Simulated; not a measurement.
# Rb_Al (+1) in a 54-atom cell of AlN (F-43m)

Wanted: the geometry of Rb_Al at charge +1 in AlN (F-43m), and the states that it brings. We take a cell of 54 host atoms with 1 Al taken out and 1 Rb put in.

Program: an electronic-structure code. Level of theory: plane-wave PAW DFT, r2SCAN; relaxation and single points of a defect supercell at fixed charge in a uniform background. Results are calculated unless marked as measured.

## 1. Starting point

The cell holds 54 atoms: 26 Al, 27 N and 1 Rb. Cell: a = 9.269 Å, b = 9.269 Å, c = 9.269 Å, α = 60.0°, β = 60.0°, γ = 60.0°. It derives from AlN (space group F-43m). Nearest the centre at fractional (0.333, 0.667, 0.667): Rb35 at 0.00 Å, N34 at 1.89 Å, N30 at 1.89 Å, N18 at 1.89 Å, N36 at 1.89 Å, Al23 at 3.09 Å, Al31 at 3.09 Å, Al5 at 3.09 Å. The cell carries charge +1.

As a file:

```xyz
54
Lattice="0.0000 6.5542 6.5542 6.5542 0.0000 6.5542 6.5542 6.5542 0.0000" Properties=species:S:1:pos:R:3 pbc="T T T"
Al    0.0000    0.0000    0.0000
N     1.0924    1.0924    1.0924
Al    2.1847    2.1847    0.0000
N     3.2771    3.2771    1.0924
Al    4.3695    4.3695    0.0000
N     5.4618    5.4618    1.0924
Al    2.1847    0.0000    2.1847
N     3.2771    1.0924    3.2771
Al    4.3695    2.1847    2.1847
N     5.4618    3.2771    3.2771
Al    6.5542    4.3695    2.1847
N     7.6466    5.4618    3.2771
Al    4.3695    0.0000    4.3695
N     5.4618    1.0924    5.4618
Al    6.5542    2.1847    4.3695
N     7.6466    3.2771    5.4618
Al    8.7389    4.3695    4.3695
N     9.8313    5.4618    5.4618
Al    0.0000    2.1847    2.1847
N     1.0924    3.2771    3.2771
Al    2.1847    4.3695    2.1847
N     3.2771    5.4618    3.2771
Al    4.3695    6.5542    2.1847
N     5.4618    7.6466    3.2771
Al    2.1847    2.1847    4.3695
N     3.2771    3.2771    5.4618
Al    4.3695    4.3695    4.3695
N     5.4618    5.4618    5.4618
Al    6.5542    6.5542    4.3695
N     7.6466    7.6466    5.4618
Al    4.3695    2.1847    6.5542
N     5.4618    3.2771    7.6466
Al    6.5542    4.3695    6.5542
N     7.6466    5.4618    7.6466
Rb    8.7389    6.5542    6.5542
N     9.8313    7.6466    7.6466
Al    0.0000    4.3695    4.3695
N     1.0924    5.4618    5.4618
Al    2.1847    6.5542    4.3695
N     3.2771    7.6466    5.4618
Al    4.3695    8.7389    4.3695
N     5.4618    9.8313    5.4618
Al    2.1847    4.3695    6.5542
N     3.2771    5.4618    7.6466
Al    4.3695    6.5542    6.5542
N     5.4618    7.6466    7.6466
Al    6.5542    8.7389    6.5542
N     7.6466    9.8313    7.6466
Al    4.3695    4.3695    8.7389
N     5.4618    5.4618    9.8313
Al    6.5542    6.5542    8.7389
N     7.6466    7.6466    9.8313
Al    8.7389    8.7389    8.7389
N     9.8313    9.8313    9.8313
```

The host's dielectric constants go in as inputs: 4.64 for the electrons alone, 8.51 with the ions, computed on the host (DFPT, PBEsol, on the r2SCAN cell), and a cell off the functional's own equilibrium shifts the ionic part.

The cell's shortest repeat is 9.3 Å.

The total moment is held at 3 μB.

## 2. Relaxation, r2SCAN

Each atom starts 0.05 Å or so off its site in a random direction: a symmetric start keeps its symmetry, and would miss off-centre moves and Jahn–Teller distortions. Forces are taken at one point at (¼, ¼, ¼). The cell holds 1 electron fewer than the neutral one, with a uniform background that keeps it neutral on the whole. The moment is locked at 3 μB to get this spin state; other moments, where tried, are runs of their own.

Contents of qp1_M3.relax/input.yaml:

```yaml
crystal:
  lattice:
    - [0.0, 6.55418986, 6.55418986]
    - [6.55418986, 0.0, 6.55418986]
    - [6.55418986, 6.55418986, 0.0]
  atoms:
    - { symbol: Al, position: [0.0, 0.0, 0.0] }
    - { symbol: "N", position: [0.08333333, 0.08333333, 0.08333333] }
    - { symbol: Al, position: [0.0, 0.0, 0.33333333] }
    - { symbol: "N", position: [0.08333333, 0.08333333, 0.41666667] }
    - { symbol: Al, position: [0.0, 0.0, 0.66666667] }
    - { symbol: "N", position: [0.08333333, 0.08333333, 0.75] }
    - { symbol: Al, position: [0.0, 0.33333333, 0.0] }
    - { symbol: "N", position: [0.08333333, 0.41666667, 0.08333333] }
    - { symbol: Al, position: [0.0, 0.33333333, 0.33333333] }
    - { symbol: "N", position: [0.08333333, 0.41666667, 0.41666667] }
    - { symbol: Al, position: [0.0, 0.33333333, 0.66666667] }
    - { symbol: "N", position: [0.08333333, 0.41666667, 0.75] }
    - { symbol: Al, position: [0.0, 0.66666667, 0.0] }
    - { symbol: "N", position: [0.08333333, 0.75, 0.08333333] }
    - { symbol: Al, position: [0.0, 0.66666667, 0.33333333] }
    - { symbol: "N", position: [0.08333333, 0.75, 0.41666667] }
    - { symbol: Al, position: [0.0, 0.66666667, 0.66666667] }
    - { symbol: "N", position: [0.08333333, 0.75, 0.75] }
    - { symbol: Al, position: [0.33333333, 0.0, 0.0] }
    - { symbol: "N", position: [0.41666667, 0.08333333, 0.08333333] }
    - { symbol: Al, position: [0.33333333, 0.0, 0.33333333] }
    - { symbol: "N", position: [0.41666667, 0.08333333, 0.41666667] }
    - { symbol: Al, position: [0.33333333, 0.0, 0.66666667] }
    - { symbol: "N", position: [0.41666667, 0.08333333, 0.75] }
    - { symbol: Al, position: [0.33333333, 0.33333333, 0.0] }
    - { symbol: "N", position: [0.41666667, 0.41666667, 0.08333333] }
    - { symbol: Al, position: [0.33333333, 0.33333333, 0.33333333] }
    - { symbol: "N", position: [0.41666667, 0.41666667, 0.41666667] }
    - { symbol: Al, position: [0.33333333, 0.33333333, 0.66666667] }
    - { symbol: "N", position: [0.41666667, 0.41666667, 0.75] }
    - { symbol: Al, position: [0.33333333, 0.66666667, 0.0] }
    - { symbol: "N", position: [0.41666667, 0.75, 0.08333333] }
    - { symbol: Al, position: [0.33333333, 0.66666667, 0.33333333] }
    - { symbol: "N", position: [0.41666667, 0.75, 0.41666667] }
    - { symbol: Rb, position: [0.33333333, 0.66666667, 0.66666667] }
    - { symbol: "N", position: [0.41666667, 0.75, 0.75] }
    - { symbol: Al, position: [0.66666667, 0.0, 0.0] }
    - { symbol: "N", position: [0.75, 0.08333333, 0.08333333] }
    - { symbol: Al, position: [0.66666667, 0.0, 0.33333333] }
    - { symbol: "N", position: [0.75, 0.08333333, 0.41666667] }
    - { symbol: Al, position: [0.66666667, 0.0, 0.66666667] }
    - { symbol: "N", position: [0.75, 0.08333333, 0.75] }
    - { symbol: Al, position: [0.66666667, 0.33333333, 0.0] }
    - { symbol: "N", position: [0.75, 0.41666667, 0.08333333] }
    - { symbol: Al, position: [0.66666667, 0.33333333, 0.33333333] }
    - { symbol: "N", position: [0.75, 0.41666667, 0.41666667] }
    - { symbol: Al, position: [0.66666667, 0.33333333, 0.66666667] }
    - { symbol: "N", position: [0.75, 0.41666667, 0.75] }
    - { symbol: Al, position: [0.66666667, 0.66666667, 0.0] }
    - { symbol: "N", position: [0.75, 0.75, 0.08333333] }
    - { symbol: Al, position: [0.66666667, 0.66666667, 0.33333333] }
    - { symbol: "N", position: [0.75, 0.75, 0.41666667] }
    - { symbol: Al, position: [0.66666667, 0.66666667, 0.66666667] }
    - { symbol: "N", position: [0.75, 0.75, 0.75] }
  host:
    repeats: [3, 3, 3]
    atoms:
      - { symbol: Al, position: [0.0, 0.0, 0.0] }
      - { symbol: "N", position: [0.25, 0.25, 0.25] }
total_charge: 1
basis:
  ecutwfc: 500
  xc_grid: 2
hamiltonian:
  xc: r2scan
  pseudopotentials: { kind: paw, paw: { folder: soft_1 } }
kpoints:
  mp_grid: { grid: [1, 1, 1], shift: [0.25, 0.25, 0.25] }
magnetization:
  spin_polarized: true
  initial_magnetization: 3
  spin_locking: { lock_magnetization: hard }
scf:
  occupations: { method: fixed }
  max_iter: 80
output:
  forces: true
  charged_corrections:
    epsilon: 4.64
    static_epsilon: 8.51
    defect_position: [0.333333, 0.666667, 0.666667]
relax:
  f_tol: 0.02
  max_steps: 80
  random_displacement: { amplitude: 0.05, seed: 6615 }
checkpoint:
  write: "../qp1_M3.relax.run"
  compress: false
  write_wavefunctions: true
  write_every: 100000
```

Started as:

```bash
> dft run input.yaml --threads 4 --pin off --max-ram 7536MiB --backend cpu --events-out ev --progress --plain --runs-dir out
```

Numbers of over 12 decimals in the logs are rounded to 6 here.

Output:

```text
[... repeated set-up lines and file paths are left out, and long positions are rounded to six places ...]
Warning: This run holds its total moment fixed (magnetization.spin_locking.lock_magnetization: hard) and mixes its density by anderson or broyden (scf.mixing.algorithm, typed or taken by auto). [...]
Engine: dft, aarch64-unknown-linux-gnu
Pseudopotentials: kind: paw
Pseudopotential: Al, paw, valence charge 3, recommended cutoff 500 eV (meta_gga), soft_1/Al.paw
Pseudopotential: N, paw, valence charge 5, recommended cutoff 500 eV (meta_gga), soft_1/N.paw
Pseudopotential: Rb, paw, valence charge 9, recommended cutoff 500 eV (meta_gga), soft_1/Rb.paw
Functional definition: r2SCAN
  parameter k0 = 0.174
  parameter k1 = 0.065
  parameter a1 = 4.9479
  exchange = r2scan_x(k0 = k0, k1 = k1, a1 = a1)
  correlation = r2scan_c
Crystal: 54 atoms, lattice volume = 563.102 Å³
Basis set: ecut = 500 eV, 14331 PW (Γ), exchange–correlation on 144×144×144 points (8 copies of the dense FFT grid, shifted against one another)
Bands: 166, of which v1, the nominal top of the filled ones, is band 111 counted from 1 (110 counted from 0)
Symmetry: 1 space group operations
k-points: 1
Non-local potential: Al, projectors of the file, l = 0: 2, l = 1: 2, l = 2: 1
Non-local potential: N, projectors of the file, l = 0: 2, l = 1: 2, l = 2: 1
Non-local potential: Rb, projectors of the file, l = 0: 3, l = 1: 2, l = 2: 2
PAW form: soft (Blöchl's): semilocal exchange-correlation on the pseudo side does not see the compensation charge
PAW frozen core: Al, regenerated for the run's functional (the file was generated under x = pbe(κ = 0.804, μ = 0.219515), c = pbe(β = 0.066725))
PAW frozen core: N, regenerated for the run's functional (the file was generated under x = pbe(κ = 0.804, μ = 0.219515), c = pbe(β = 0.066725))
PAW frozen core: Rb, regenerated for the run's functional (the file was generated under x = pbe(κ = 0.804, μ = 0.219515), c = pbe(β = 0.066725))
PAW one-centre angular grid: Al, 302 points (default); XC on 160 Gauss nodes
PAW one-centre angular grid: N, 302 points (default); XC on 160 Gauss nodes
PAW one-centre angular grid: Rb, 302 points (default); XC on 160 Gauss nodes
Initial density: superposition of atomic densities (chi_scale 0.1, normalization cell, long waves kept (reshape's long-wave potential 0.11 eV rms))
Starting moments: Σ|m| = 3 μB on 54 of 54 sites
Initial wavefunctions: pseudopotential atomic-orbital guess
Functional: x = r2scan, c = r2scan; τ floored in thin density (d = 2e-4 eV/Å³)
SCF iter   1: F=—  HF=-27821.725524 eV  |F-HF|=—  |Δ(HF+E_count)|=         —  Δρ=7.18e-2 (↑7.18e-2 ↓6.81e-2)  dr2=1.33e2  dr2_τ=3.81e0  dr2_m=9.93e-1  M=3.000 μB ∫|m|=3.013 μB  β_m=1.20  ethr=3.10e-3  ⟨swp⟩=5.0  Hψ=1148  notcnv=0  defer=100
preconditioner: auto → Resta (q_TF=auto, 2.334 Å⁻¹)  ε∞=3.4  [insulator: Δε(μ)=0.244 eV  Ē_g=15.081 eV  n_scr=112 (ndim 8)  ℏωp=23.2 eV  f_vac=0.000  ε∞_Penn≈3.4]
spin=Collinear: Resta preconditioning applied to the charge; magnetization (m = ρ↑ − ρ↓) channel mixes plain (no charge-response kernel on spin).
SCF iter   2: F=—  HF=-27796.023347 eV  |F-HF|=—  |Δ(HF+E_count)|=    2.57e1  Δρ=3.60e-2 (↑3.60e-2 ↓3.59e-2)  dr2=3.72e1  dr2_τ=2.85e-1  dr2_m=1.91e-2  M=3.000 μB ∫|m|=3.175 μB  β_m=1.20  ethr=3.10e-3  ⟨swp⟩=3.0  Hψ=581  notcnv=0  defer=105  κ⁻¹=1.0e0(r=1)
SCF iter   3: F=—  HF=-27791.407354 eV  |F-HF|=—  |Δ(HF+E_count)|=    4.62e0  Δρ=1.80e-2 (↑1.80e-2 ↓1.76e-2)  dr2=4.62e0  dr2_τ=4.90e-2  dr2_m=1.18e-2  M=3.000 μB ∫|m|=3.217 μB  β_m=1.20  ethr=3.10e-3  ⟨swp⟩=3.0  Hψ=465  notcnv=0  defer=104  κ⁻¹=6.5e-2(r=2)
SCF iter   4: F=—  HF=-27791.940985 eV  |F-HF|=—  |Δ(HF+E_count)|=   5.34e-1  Δρ=1.19e-2 (↑1.18e-2 ↓1.19e-2)  dr2=1.62e0  dr2_τ=2.34e-2  dr2_m=1.65e-3  M=3.000 μB ∫|m|=3.194 μB  β_m=1.20  ethr=2.09e-3  ⟨swp⟩=2.0  Hψ=353  notcnv=0  defer=106  κ⁻¹=6.7e-3(r=3)
SCF iter   5: F=—  HF=-27792.105860 eV  |F-HF|=—  |Δ(HF+E_count)|=   1.65e-1  Δρ=2.25e-3 (↑1.99e-3 ↓2.25e-3)  dr2=6.27e-2  dr2_τ=1.44e-3  dr2_m=4.25e-3  M=3.000 μB ∫|m|=3.156 μB  β_m=1.20  ethr=7.31e-4  ⟨swp⟩=3.0  Hψ=458  notcnv=0  defer=105  κ⁻¹=5.3e-4(r=4)
SCF iter   6: F=—  HF=-27792.121031 eV  |F-HF|=—  |Δ(HF+E_count)|=   1.52e-2  Δρ=1.05e-3 (↑1.05e-3 ↓1.02e-3)  dr2=1.91e-2  dr2_τ=2.58e-4  dr2_m=2.39e-4  M=3.000 μB ∫|m|=3.171 μB  β_m=1.20  ethr=2.83e-5  ⟨swp⟩=2.5  Hψ=514  notcnv=0  defer=107  κ⁻¹=2.6e-4(r=5)
SCF iter   7: F=—  HF=-27792.124357 eV  |F-HF|=—  |Δ(HF+E_count)|=   3.33e-3  Δρ=5.31e-4 (↑4.93e-4 ↓5.31e-4)  dr2=3.20e-3  dr2_τ=6.83e-5  dr2_m=8.15e-5  M=3.000 μB ∫|m|=3.176 μB  β_m=1.20  ethr=8.62e-6  ⟨swp⟩=2.5  Hψ=459  notcnv=0  defer=107  κ⁻¹=5.1e-5(r=6)
SCF iter   8: F=—  HF=-27792.125025 eV  |F-HF|=—  |Δ(HF+E_count)|=   6.68e-4  Δρ=3.12e-4 (↑2.93e-4 ↓3.12e-4)  dr2=1.15e-3  dr2_τ=1.90e-5  dr2_m=1.61e-5  M=3.000 μB ∫|m|=3.175 μB  β_m=1.20  ethr=1.45e-6  ⟨swp⟩=2.0  Hψ=505  notcnv=0  defer=107  κ⁻¹=6.5e-6(r=7)
SCF iter   9: F=—  HF=-27792.125358 eV  |F-HF|=—  |Δ(HF+E_count)|=   3.33e-4  Δρ=1.21e-4 (↑1.10e-4 ↓1.21e-4)  dr2=2.21e-4  dr2_τ=2.62e-6  dr2_m=3.74e-6  M=3.000 μB ∫|m|=3.173 μB  β_m=1.20  ethr=5.18e-7  ⟨swp⟩=2.0  Hψ=456  notcnv=0  defer=107  κ⁻¹=9.2e-7(r=8)
[...]
relax step   7: F+E_penalty+E_count = -27800.67106389 eV  Δ(F+E_penalty+E_count) = -1.068e-3 eV  max|allowed force component| = 1.448e-2 eV/Å  Δτ_max = 0.0104 Å  (9 SCF iters, accepted)
NSCF: frozen V_eff on 1 k-points
the band table was solved once a step of the walk had ended and its energy, with any forces and stress, was formed, with the checks that follow a solve (1881 applications of the Hamiltonian). They found nothing against the state; [...]
iter 1 solved again at ethr=3.21e-11 eV; its pass at ethr=3.10e-3 eV (dr2=7.09e-8 eV) is discarded
SCF iter   1: F=—  HF=-27800.671064 eV  |F-HF|=—  |Δ(HF+E_count)|=         —  Δρ=2.25e-6 (↑2.06e-6 ↓2.25e-6)  dr2=7.10e-8  dr2_τ=8.97e-10  dr2_m=1.26e-9  M=3.000 μB ∫|m|=3.346 μB  β_m=1.20  ethr=3.21e-11  ⟨swp⟩=1.0  Hψ=922  notcnv=0
SCF iter   2: F=-27800.671064 eV  HF=-27800.671064 eV  |F-HF|=4.87e-9  |Δ(HF+E_count)|=   8.19e-9  Δρ=1.51e-6 (↑1.46e-6 ↓1.51e-6)  dr2=3.63e-8  dr2_τ=3.63e-10  dr2_m=1.74e-10  M=3.000 μB ∫|m|=3.346 μB  ethr=3.21e-11  ⟨swp⟩=3.0  Hψ=750  notcnv=0
SCF 8 converged in 2 iterations: F = -27800.671064 eV  dr2 = 3.63e-8
NSCF: frozen V_eff on 1 k-points
the band table was solved once a step of the walk had ended and its energy, with any forces and stress, was formed, with the checks that follow a solve (1269 applications of the Hamiltonian). They found nothing against the state; [...]
SCF converged after 2 iterations
Stability not checked: this state was not tested for a lower state beside it, because the mixer in use, unlike msr1, does not test its closes by its own steps (another_mixer; see scf.mixing.algorithm and scf.lower_state_search)
Magnetization: 3.0000 μB (112.0000 up, 109.0000 down)
Absolute magnetization: 3.3508 μB (∫|ρ↑−ρ↓|, with the PAW one-centre terms)
Spin contamination: 0.0296 ħ² per cell (⟨S²⟩ above its minimum at these occupations)
Per-site moments (μB) at R_I (Å): [(2.1714096194347395e-5, 0.779292), (-0.000713072, 0.779438), (2.9190625506417275e-5, 0.779681), [... 51 left out ...]
Free energy (F): -27800.671064 eV
Harris-Foulkes:  -27800.671064 eV  (|F-HF|=4.87e-9)
Internal energy: -27800.671064 eV  (E = F + TS)
E sigma→0 (E₀):  -27800.671064 eV
Fermi energy:    7.682319 (↑ 7.254539, ↓ 7.682319) eV
--- Per-component energies (eV) ---
  E_band       = 307.208203
  E_kinetic    = 4428.221005
  E_local      = -6026.171346  (includes V_loc(G=0)·N_el)
  E_nonlocal   = 1362.306351
  E_hartree    = 2178.875207
  E_xc         = -2677.501832
  E_vxc        = -3283.802312  (∫ρ·V_xc dr)
  E_paw        = -18501.583609  (= ΣΔE_a)
  E_vpaw       = -705.692242  (= ΣTr[D̂ρ^β])
  E_aug_tail   = -0.000158  (compensation charges beyond the density's cutoff)
  E_vtau       = 174.596429  (kinetic-family band-sum trace: ∫τ·v_τ [+ j·A + Jᵃ·Aᵃ] dr)
  E_ewald      = -8562.308694
  E_core_change = -2.507988  (= ΣΔE_core)
  E_smearing   = -0.000000  (= −TS)
  E_closure    = 0.000000  (closes the sum)
  E_deformation_potential = 17.613179  (in the stress; not in F)
  Σ components = -27800.671064   (vs F -27800.671064, Δ=0.00e0)
--- Forces (eV/Å), atoms counted from 1 ---
  atom   1  Al     0.00132297    -0.00373365    -0.00096575
  atom   2  N     -0.00328815    -0.00165262     0.00158376
  [... 2 atoms left out ...]
  atom   5  Al     0.00228617    -0.00543403    -0.00217195
  [... 7 atoms left out ...]
  atom  13  Al     0.00624707     0.00445004     0.00171121
  [... 4 atoms left out ...]
  atom  18  N      0.00210743     0.00064653    -0.00115836
  [... 4 atoms left out ...]
  atom  23  Al    -0.00272088     0.00165534     0.00626541
  [... 6 atoms left out ...]
  atom  30  N      0.00475812     0.00236673     0.00157775
  atom  31  Al    -0.00130819    -0.00045773    -0.00665199
  [... 2 atoms left out ...]
  atom  34  N     -0.00114621     0.00141850    -0.00741451
  atom  35  Rb     0.00000675     0.00039699     0.00378417
  atom  36  N     -0.00274606     0.00231557    -0.00091605
  [... 16 atoms left out ...]
  atom  53  Al    -0.00103080    -0.00588647     0.00156578
  [... 1 atom left out ...]
  max |Σ_I F_I| component: 6.74e-3 eV/Å
--- Charged-cell corrections in eV (Makov–Payne, q = +1.000 e, ε = 8.510) ---
  F (periodic)     = -27800.671064  (uncorrected; the corrections below are reported, never added to it)
  E_corr1          = +0.295917  (monopole, q²α_M/2εL)
  F Makov-Payne    = -27800.375147  (F + E_corr1; no measured alignment; for a localised charge, not one spread in a band: unchecked)
  no potential alignment in this run, which stands beside a crystal: run the host's input off dft write-host-input, and read the two finished runs by dft place-levels (neither reads a slab, a wire or a sheet, whose cell leaves a vacuum)
--- Band table (eV) ---
  k-point 0 ↑: bands = ["-18.9372", "-8.7723", "-8.1973", "-7.9355", [... 158 left out ...] "18.7419", "18.7422", "18.7434", "18.9037"]
  k-point 0 ↓: bands = ["-18.7350", "-8.6331", "-7.9379", "-7.5596", [... 158 left out ...] "18.7654", "18.7661", "18.8021", "18.9509"]
--- Relaxed structure (7 steps of the walk, 7 accepted, 0 SCFs on fresh bases) ---
  F+E_penalty+E_count = -27800.67106389 eV   max|allowed force component| = 1.448e-2 eV/Å
  atoms:
    - { symbol: Al, position: [-0.000916, -0.000176, 0.001204] }
    - { symbol: N, position: [0.083242, 0.083007, 0.084491] }
    [... 2 atoms left out ...]
    - { symbol: Al, position: [-0.007478, 0.008483, 0.666700] }
    [... 7 atoms left out ...]
    - { symbol: Al, position: [-0.007548, 0.665293, 0.009896] }
    [... 4 atoms left out ...]
    - { symbol: N, position: [0.022347, 0.770387, 0.771748] }
    [... 4 atoms left out ...]
    - { symbol: Al, position: [0.331011, 0.009568, 0.665857] }
    [... 6 atoms left out ...]
    - { symbol: N, position: [0.437109, 0.355354, 0.771841] }
    - { symbol: Al, position: [0.331096, 0.664483, 0.010964] }
    [... 2 atoms left out ...]
    - { symbol: N, position: [0.436965, 0.770346, 0.357183] }
    - { symbol: Rb, position: [0.332087, 0.665065, 0.666956] }
    - { symbol: N, position: [0.436336, 0.769772, 0.771104] }
    [... 16 atoms left out ...]
    - { symbol: Al, position: [0.676203, 0.664411, 0.665905] }
    [... 1 atom left out ...]
```

Wall time 2 min (4 threads of Arm Neoverse V2, shared host); peak memory 1.8 GiB; 7.7 min of CPU time.

Relaxation path:

| step | energy less that of the first step (eV) | largest force component (eV/Å) |
| --- | --- | --- |
| 1 | 0.0000 | 5.5064 |
| 2 | -5.7433 | 3.4307 |
| 3 | -7.6528 | 2.2028 |
| 4 | -8.5212 | 0.4086 |
| 5 | -8.5365 | 0.3482 |
| 6 | -8.5446 | 0.0684 |
| 7 | -8.5456 | 0.0145 |

The atoms that moved most (Å, from the sites as typed, ahead of the random displacement, the mean shift of all atoms taken out):

| atom | dx | dy | dz | length |
| --- | --- | --- | --- | --- |
| N30 | -0.263 | 0.273 | -0.263 | 0.461 |
| N34 | -0.261 | -0.261 | 0.272 | 0.459 |
| N18 | 0.272 | -0.262 | -0.261 | 0.459 |
| N36 | 0.263 | 0.263 | 0.264 | 0.456 |
| Al53 | -0.024 | 0.053 | 0.053 | 0.079 |
| Al23 | 0.053 | -0.025 | 0.053 | 0.079 |
| Al31 | 0.053 | 0.053 | -0.024 | 0.078 |
| Al29 | -0.053 | -0.010 | -0.053 | 0.076 |

The largest force component ends at 0.0145 eV/Å, within the tolerance of 0.02 eV/Å. The energy fell by 8.55 eV, counted from the randomly displaced start.

Neighbours of Rb35 at the end:

```csv
atom,distance (Å)
N30,2.344
N18,2.344
N34,2.345
N36,2.370
Al29,3.146
Al17,3.147
Al33,3.147
Al25,3.163
Al47,3.163
Al13,3.164
Al51,3.164
Al5,3.165
Al21,3.166
Al31,3.181
Al53,3.182
Al23,3.183
```

(Part 1 of 2 ends here.)

[Logs are printed without paths, hosts, clocks, repeated set-up lines and the standing remarks that a program may print on its own settings, such as how far it seeks lower states.]

[Hosts, paths, dates, database ids (printed as entryN), source tags and the programs' standing remarks are cut or masked in the printed files.]

[A defect's name tells the site on which it was built; relaxed atoms can leave that site.]

[For some hosts the program warned that the k-mesh of the response run may be too coarse for force constants and the static dielectric constant; such warnings are not shown here.]
